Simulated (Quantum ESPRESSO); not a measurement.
# Angle-resolved view of the (110) face of bcc Cs (4-atom slab), part 4 of 5

Wanted: the bands by layer, the work function or ionisation potential, and valence spectra of the (110) face of bcc Cs (4-atom slab). Spin–orbit coupling is left out of the bands unless a step names it.

Quantum ESPRESSO 7.5; DFT, PBEsol, plane waves, ultrasoft GBRV pseudopotentials, scalar-relativistic.

So far, work function, upper face (eV): step 4 (planar potential and vacuum level) 2.10.

**5. Projected DOS and spectra (continued)**

Sums over each group's atoms; left-over states aren't shared out by site. Site centres, by row:

| group | element | shell | occupied states | centre of occupied part (eV) | centre up to the window's top (eV) |
| --- | --- | --- | --- | --- | --- |
| layer 1 | Cs | 5s | 1.928 | -24.03 | -24.03 |
| layer 1 | Cs | 6s | 0.5674 | -1.503 | 0.03955 |
| layer 1 | Cs | 5p | 5.776 | -10.81 | -10.81 |
| layer 1 | Cs | 6p | 0.4735 | -4.829 | 0.243 |
| layer 1 | Cs | 5d | 0.2301 | -6.568 | 1.596 |
| layer 2 | Cs | 5s | 1.908 | -23.82 | -23.82 |
| layer 2 | Cs | 6s | 0.4891 | -1.947 | -0.2373 |
| layer 2 | Cs | 5p | 5.708 | -10.6 | -10.6 |
| layer 2 | Cs | 6p | 0.5665 | -5.294 | -0.7091 |
| layer 2 | Cs | 5d | 0.323 | -5.944 | 1.352 |
| layer 3 | Cs | 5s | 1.908 | -23.82 | -23.82 |
| layer 3 | Cs | 6s | 0.4891 | -1.947 | -0.2373 |
| layer 3 | Cs | 5p | 5.708 | -10.6 | -10.6 |
| layer 3 | Cs | 6p | 0.5665 | -5.294 | -0.7091 |
| layer 3 | Cs | 5d | 0.323 | -5.944 | 1.352 |
| other layers | Cs | 5s | 1.928 | -24.03 | -24.03 |
| other layers | Cs | 6s | 0.5674 | -1.503 | 0.03955 |
| other layers | Cs | 5p | 5.776 | -10.81 | -10.81 |
| other layers | Cs | 6p | 0.4735 | -4.829 | 0.243 |
| other layers | Cs | 5d | 0.2301 | -6.568 | 1.596 |

Recipe: projected DOS times atomic cross section and asymmetry factor (unpolarised light, 54.7° from the beam), occupied states only, Fermi edge at 77 K, a Lorentzian width of 0.2 eV growing by 0.03 eV per eV of binding energy, and a resolution of 0.3 eV. Each atom is damped by exp[−depth/(λ cos θ)], θ = 0° from the normal, λ from the universal curve. Curves are cut 10 eV under the photon energy, above any shell that the free atom's threshold puts out of reach, or at the lower edge of the window: 11.2 eV at 21.2 eV, 24.5 eV at 40.8 eV, 24.5 eV at 600 eV, 24.5 eV at 1486.7 eV and 24.5 eV at 5414.7 eV. Matrix elements of the solid and inelastic losses aren't modelled, nor non-dipole terms, which matter above 3 keV.

Share of each shell in the spectrum's area (%), by photon energy:

| shell | 21.2 eV | 40.8 eV | 600 eV | 1486.7 eV | 5414.7 eV |
| --- | --- | --- | --- | --- | --- |
| Cs 5s | 0.0 | 3.2 | 22.4 | 21.8 | 27.6 |
| Cs 5p | 99.2 | 95.0 | 76.2 | 77.1 | 71.5 |

At the Fermi level the DOS is 5.22 states/eV a cell, and on the broadened curves Cs 5d holds 35 % of the total there.

**6. Bands by layer**

The bands are solved at chosen points on the fixed potential, and their plane-wave coefficients give each state's share by layer.

bands.in

```
&control
  calculation = 'bands'
  prefix = 'pes'
  outdir = './tmp'
  pseudo_dir = './pp'
  verbosity = 'high'
/
&system
  ibrav = 0
  nat = 4
  ntyp = 1
  ecutwfc = 40.0
  ecutrho = 200.0
  occupations = 'smearing'
  nbnd = 40
  smearing = 'fd'
  degauss = 0.00367
/
&electrons
  conv_thr = 2.4e-08
  mixing_beta = 0.3
  electron_maxstep = 120
  mixing_mode = 'local-TF'
  diago_full_acc = .true.
/
ATOMIC_SPECIES
Cs 132.9055 cs_pbesol_v1.uspp.F.UPF
CELL_PARAMETERS angstrom
 5.254176160 0.000000000 0.000000000
 -7.005566460 4.953684570 0.000000000
 0.000000000 0.000000000 25.870050210
ATOMIC_POSITIONS crystal
Cs 0.000000000 0.000000000 0.748744220
Cs -0.000000200 0.500000000 0.582914740
Cs 0.000000000 0.000000000 0.417085280
Cs -0.000000200 0.500000000 0.251255800
K_POINTS crystal
40
 0.50000000 0.00000000 0.00000000 1
 0.45833333 0.00000000 0.00000000 1
 0.41666667 0.00000000 0.00000000 1
 0.37500000 0.00000000 0.00000000 1
 0.33333333 0.00000000 0.00000000 1
 0.29166667 0.00000000 0.00000000 1
 ! [... 32 more points ...]
 0.05000000 0.05000000 0.00000000 1
 0.02500000 0.02500000 0.00000000 1
```

On the command line:

```console
$ OMP_NUM_THREADS=1 mpirun -n 4 pw.x -nk 4 -in bands.in > bands.out
```

What it wrote:

```text
[banner, memory and clock lines left out]
Program PWSCF v.7.5 starts

          URL

     Atomic positions and unit cell read from directory:
     ./tmp/pes.save/

     Message from routine setup:
     using ibrav=0 with symmetry is DISCOURAGED, use correct ibrav instead

     G-vector sticks info

     bravais-lattice index     =            0
     lattice parameter (alat)  =       9.9290  a.u.
     unit-cell volume          =    4543.8800 (a.u.)^3
     number of atoms/cell      =            4
     number of atomic types    =            1
     number of electrons       =        36.00
     number of Kohn-Sham states=           40
     kinetic-energy cutoff     =      40.0000  Ry
     charge density cutoff     =     200.0000  Ry
     Exchange-correlation= SLA  PW   PSX  PSC
                           (   1   4  10   8   0   0   0)

     celldm(1)=   9.928954  celldm(2)=   0.000000  celldm(3)=   0.000000
     celldm(4)=   0.000000  celldm(5)=   0.000000  celldm(6)=   0.000000

     crystal axes: (cart. coord. in units of alat)
               a(1) = (   1.000000   0.000000   0.000000 )
               a(2) = (  -1.333333   0.942809   0.000000 )
               a(3) = (   0.000000   0.000000   4.923712 )

     reciprocal axes: (cart. coord. in units 2 pi/alat)
               b(1) = (  1.000000  1.414213 -0.000000 )
               b(2) = (  0.000000  1.060660  0.000000 )
               b(3) = (  0.000000 -0.000000  0.203099 )

     PseudoPot. # 1 for Cs read from file:
     ./pp/cs_pbesol_v1.uspp.F.UPF
     Pseudo is Ultrasoft + core correction, Zval =  9.0
     Generated by new atomic code, or converted to UPF format
     Using radial grid of  905 points,  6 beta functions with:
                l(1) =   0
                l(2) =   0
                l(3) =   1
                l(4) =   1
                l(5) =   2
                l(6) =   2
     Q(r) pseudized with  6 coefficients,  rinner =    1.500   1.500   1.500
                                                       1.500   1.500

     atomic species   valence    mass     pseudopotential
     Cs                9.00   132.90550     Cs( 1.00)

      4 Sym. Ops., with inversion, found ( 2 have fractional translation)

                                    s                        frac. trans.

      isym =  1     identity

 cryst.   s( 1) = (     1          0          0      )
                  (     0          1          0      )
                  (     0          0          1      )

 cart.    s( 1) = (  1.0000000  0.0000000  0.0000000 )
                  (  0.0000000  1.0000000  0.0000000 )
                  (  0.0000000  0.0000000  1.0000000 )

      isym =  2     180 deg rotation - cart. axis [0,0,1]

 cryst.   s( 2) = (    -1          0          0      )
                  (     0         -1          0      )
                  (     0          0          1      )

 cart.    s( 2) = ( -1.0000000 -0.0000000  0.0000000 )
                  (  0.0000000 -1.0000000  0.0000000 )
                  (  0.0000000  0.0000000  1.0000000 )

      isym =  3     inversion

 cryst.   s( 3) = (    -1          0          0      )    f =(  0.0000002 )
                  (     0         -1          0      )       ( -0.5000000 )
                  (     0          0         -1      )       ( -0.0000000 )

 cart.    s( 3) = ( -1.0000000 -0.0000000  0.0000000 )    f =(  0.6666667 )
                  (  0.0000000 -1.0000000  0.0000000 )       ( -0.4714045 )
                  (  0.0000000  0.0000000 -1.0000000 )       ( -0.0000001 )

      isym =  4     inv. 180 deg rotation - cart. axis [0,0,1]

 cryst.   s( 4) = (     1          0          0      )    f =( -0.0000002 )
                  (     0          1          0      )       (  0.5000000 )
                  (     0          0         -1      )       ( -0.0000000 )

 cart.    s( 4) = (  1.0000000  0.0000000  0.0000000 )    f =( -0.6666667 )
                  (  0.0000000  1.0000000  0.0000000 )       (  0.4714045 )
                  (  0.0000000  0.0000000 -1.0000000 )       ( -0.0000001 )

   Cartesian axes

     site n.     atom                  positions (alat units)
         1        Cs     tau(   1) = (   0.0000000   0.0000000   3.6866009  )
         2        Cs     tau(   2) = (  -0.6666667   0.4714045   2.8701043  )
         3        Cs     tau(   3) = (   0.0000000   0.0000000   2.0536078  )
         4        Cs     tau(   4) = (  -0.6666667   0.4714045   1.2371112  )

   Crystallographic axes

     site n.     atom                  positions (cryst. coord.)
         1        Cs     tau(   1) = (  0.0000000  0.0000000  0.7487442  )
         2        Cs     tau(   2) = ( -0.0000002  0.5000000  0.5829147  )
         3        Cs     tau(   3) = (  0.0000000  0.0000000  0.4170853  )
         4        Cs     tau(   4) = ( -0.0000002  0.5000000  0.2512558  )

     number of k points=    40  Fermi-Dirac smearing, width (Ry)=  0.0037
                       cart. coord. in units 2pi/alat
        k(    1) = (   0.5000000   0.7071066   0.0000000), wk =   0.0500000
        k(    2) = (   0.4583333   0.6481811   0.0000000), wk =   0.0500000
        k(    3) = (   0.4166667   0.5892555   0.0000000), wk =   0.0500000
        k(    4) = (   0.3750000   0.5303300   0.0000000), wk =   0.0500000
        k(    5) = (   0.3333333   0.4714044   0.0000000), wk =   0.0500000
        k(    6) = (   0.2916667   0.4124789   0.0000000), wk =   0.0500000
        k(    7) = (   0.2500000   0.3535533   0.0000000), wk =   0.0500000
        k(    8) = (   0.2083333   0.2946278   0.0000000), wk =   0.0500000
        k(    9) = (   0.1666667   0.2357022   0.0000000), wk =   0.0500000
        k(   10) = (   0.1250000   0.1767767   0.0000000), wk =   0.0500000
        k(   11) = (   0.0833333   0.1178511   0.0000000), wk =   0.0500000
        k(   12) = (   0.0416667   0.0589256   0.0000000), wk =   0.0500000
        k(   13) = (   0.0000000   0.0000000   0.0000000), wk =   0.0500000
        k(   14) = (   0.0000000   0.0662913   0.0000000), wk =   0.0500000
        k(   15) = (   0.0000000   0.1325825   0.0000000), wk =   0.0500000
        k(   16) = (   0.0000000   0.1988738   0.0000000), wk =   0.0500000
[...]
cryst. coord.
[...]
k(   33) = (   0.2000000   0.2000000   0.0000000), wk =   0.0500000
        k(   34) = (   0.1750000   0.1750000   0.0000000), wk =   0.0500000
        k(   35) = (   0.1500000   0.1500000   0.0000000), wk =   0.0500000
        k(   36) = (   0.1250000   0.1250000   0.0000000), wk =   0.0500000
        k(   37) = (   0.1000000   0.1000000   0.0000000), wk =   0.0500000
        k(   38) = (   0.0750000   0.0750000   0.0000000), wk =   0.0500000
        k(   39) = (   0.0500000   0.0500000   0.0000000), wk =   0.0500000
        k(   40) = (   0.0250000   0.0250000   0.0000000), wk =   0.0500000

     Dense  grid:   217213 G-vectors     FFT dimensions: (  45,  80, 225)

     Smooth grid:   155099 G-vectors     FFT dimensions: (  40,  72, 200)

     Dynamical RAM for                 wfc:      11.85 MB

     Dynamical RAM for     wfc (w. buffer):      11.85 MB

     Dynamical RAM for           str. fact:       3.31 MB

     Dynamical RAM for           local pot:       0.00 MB

     Dynamical RAM for          nlocal pot:      21.33 MB

     Dynamical RAM for                qrad:       1.14 MB

     Dynamical RAM for          rho,v,vnew:      28.48 MB

     Dynamical RAM for           G-vectors:      13.61 MB

     Dynamical RAM for          h,s,v(r/c):       0.29 MB

     Dynamical RAM for          <psi|beta>:       0.04 MB

     Dynamical RAM for                 psi:      23.70 MB

     Dynamical RAM for                hpsi:      23.70 MB

     Dynamical RAM for                spsi:      23.70 MB

     Dynamical RAM for      wfcinit/wfcrot:      23.73 MB

     Dynamical RAM for           addusdens:     159.92 MB

     The potential is recalculated from file :
     ./tmp/pes.save/charge-density

     negative rho (up, down):  1.812E-06 0.000E+00
     Starting wfcs are   52 randomized atomic wfcs

     Band Structure Calculation
     Davidson diagonalization with overlap

     Computing kpt #:     1  of    10 on this pool

     Computing kpt #:     2  of    10 on this pool

     Computing kpt #:     3  of    10 on this pool

     Computing kpt #:     4  of    10 on this pool

     Computing kpt #:     5  of    10 on this pool

     Computing kpt #:     6  of    10 on this pool

     Computing kpt #:     7  of    10 on this pool

     Computing kpt #:     8  of    10 on this pool

     Computing kpt #:     9  of    10 on this pool

     Computing kpt #:    10  of    10 on this pool

     ethr =  6.67E-11,  avg # of iterations = 92.2

     End of band structure calculation

          k = 0.5000 0.7071 0.0000 ( 19512 PWs)   bands (ev):

   -23.1538 -23.1537 -22.9420 -22.9390  -9.9924  -9.9924  -9.9457  -9.9451
    -9.9350  -9.9349  -9.8020  -9.7800  -9.7549  -9.7355  -9.7260  -9.6820
     1.0070   1.2842   1.5324   1.5397   1.5491   1.5990   1.7217   2.2758
     2.2859   2.6234   2.9136   2.9159   3.0760   3.3610   3.4083   3.6683
     3.7151   4.0124   4.0776   4.2021   4.2216   4.5772   4.5917   5.0378

          k = 0.4583 0.6482 0.0000 ( 19498 PWs)   bands (ev):

   -23.1538 -23.1538 -22.9420 -22.9391  -9.9901  -9.9900  -9.9458  -9.9454
    -9.9358  -9.9358  -9.7995  -9.7778  -9.7556  -9.7391  -9.7227  -9.6828
     1.0496   1.3250   1.5538   1.5550   1.5689   1.6116   1.7248   2.2835
     2.2932   2.5250   2.6243   2.9318   3.0931   3.2639   3.6106   3.6998
     3.7240   3.9428   4.0699   4.1735   4.1746   4.5712   4.5949   5.0095

          k = 0.4167 0.5893 0.0000 ( 19462 PWs)   bands (ev):

   -23.1541 -23.1541 -22.9421 -22.9396  -9.9834  -9.9833  -9.9463  -9.9463
    -9.9380  -9.9378  -9.7923  -9.7717  -9.7574  -9.7450  -9.7171  -9.6850
     1.1735   1.4398   1.5452   1.6166   1.6320   1.6478   1.7348   2.3081
     2.3082   2.3165   2.3386   2.6740   2.9821   3.2504   3.5775   3.7907
     3.8625   3.8824   4.0525   4.0769   4.2105   4.5309   4.6517   4.9205

          k = 0.3750 0.5303 0.0000 ( 19446 PWs)   bands (ev):

   -23.1545 -23.1545 -22.9423 -22.9403  -9.9727  -9.9726  -9.9477  -9.9472
[...]
k = 0.3333 0.4714 0.0000 ( 19440 PWs)   bands (ev):

[...]
k = 0.2917 0.4125 0.0000 ( 19416 PWs)   bands (ev):

[...]
k = 0.2500 0.3536 0.0000 ( 19394 PWs)   bands (ev):

[...]
k = 0.2083 0.2946 0.0000 ( 19395 PWs)   bands (ev):

[...]
k = 0.1667 0.2357 0.0000 ( 19391 PWs)   bands (ev):

[...]
k = 0.1250 0.1768 0.0000 ( 19407 PWs)   bands (ev):

[...]
k = 0.0833 0.1179 0.0000 ( 19377 PWs)   bands (ev):

[...]
k = 0.0417 0.0589 0.0000 ( 19351 PWs)   bands (ev):

[...]
k = 0.0000 0.0000 0.0000 ( 19317 PWs)   bands (ev):

[...]
k = 0.0000 0.0663 0.0000 ( 19341 PWs)   bands (ev):

[...]
k = 0.0000 0.1326 0.0000 ( 19360 PWs)   bands (ev):

[...]
k = 0.0000 0.1989 0.0000 ( 19391 PWs)   bands (ev):

[...]
k = 0.2000 0.4950 0.0000 ( 19407 PWs)   bands (ev):

[...]
k = 0.1750 0.4331 0.0000 ( 19397 PWs)   bands (ev):

[...]
k = 0.1500 0.3712 0.0000 ( 19404 PWs)   bands (ev):

[...]
k = 0.1250 0.3094 0.0000 ( 19401 PWs)   bands (ev):

[...]
k = 0.1000 0.2475 0.0000 ( 19395 PWs)   bands (ev):

[...]
k = 0.0750 0.1856 0.0000 ( 19381 PWs)   bands (ev):

[...]
k = 0.0500 0.1237 0.0000 ( 19359 PWs)   bands (ev):

[...]
-0.5997  -0.3027   0.1788   0.7287   1.6278   1.8639   2.1817   2.4220
     2.5358   2.7153   2.7941   3.0203   3.1248   3.4351   3.4689   3.9288
     3.9850   4.0670   4.1380   4.1393   4.1868   4.2836   4.4103   4.4649

          k = 0.0250 0.0619 0.0000 ( 19346 PWs)   bands (ev):

   -23.1604 -23.1604 -22.9491 -22.9453  -9.9698  -9.9683  -9.8834  -9.8834
    -9.8645  -9.8645  -9.7646  -9.7036  -9.6884  -9.6760  -9.6632  -9.6627
    -0.6991  -0.3985   0.0850   0.6312   1.5966   1.8281   2.1684   2.5179
     2.6358   2.7321   2.8994   3.0574   3.2194   3.4122   3.4858   3.8577
     4.0026   4.0971   4.1176   4.1568   4.1926   4.2617   4.3814   4.4251

     XML data file, pseudopotentials, collected wavefunctions

                                        0.00s GPU  (     853 calls)
```

Wall time 7.6 min (4 MPI ranks of Arm Neoverse V1, shared host).

A(k,E), total over k along the path and E. Zero: Fermi level.

Ten even steps from '_' (0.0 eV⁻¹) to '@' (11.5 eV⁻¹), each cell a mean:
```
++++**++++##@@@@%%%%@@%%@@##****++++******++##@@@@%%##@@%%%%
++**++++++======**++----::--====##**----++++======++**==----
==--::----==++++++--::......--++****++--::----==++++==::::..
==----======++++++++==========++----==========++++++++======
--++******++--::::==++++**++++========******++==::::--++++**
####%%++--::::::::::--======++==--==++++++--::::::::::::====
--::::::....______....::==--::::::::::==--....________..::--
______..::............::::::::::::::..__..::............::::
________..::........::________....________..::........::..__
__________..::::::..________________________..::::::::______
______________..________________________________....________
____________________________________________________________
____________________________________________________________
____________________________________________________________
____________________________________________________________
____________________________________________________________
____________________________________________________________
____________________________________________________________
____________________________________________________________
____________________________________________________________
____________________________________________________________
____________________________________________________________
```
Columns: k along the path (Å⁻¹) from 0 to 3.9 (not evenly spaced); rows upwards: E (eV) from -7.7 to 3.60.

(Part 4 of 5 ends here.)

[Logs are printed without paths, hosts, clocks, repeated set-up lines and the standing remarks that a program may print on its own settings, such as how far it seeks lower states.]

[Hosts, paths, dates, database ids (printed as entryN), source tags and the programs' standing remarks are cut or masked in the printed files.]

[Maps of the electrostatic potential energy from the unnamed code leave out the sawtooth potential of an applied field or a dipole correction, so their vacuum need not be flat; work functions include it.]
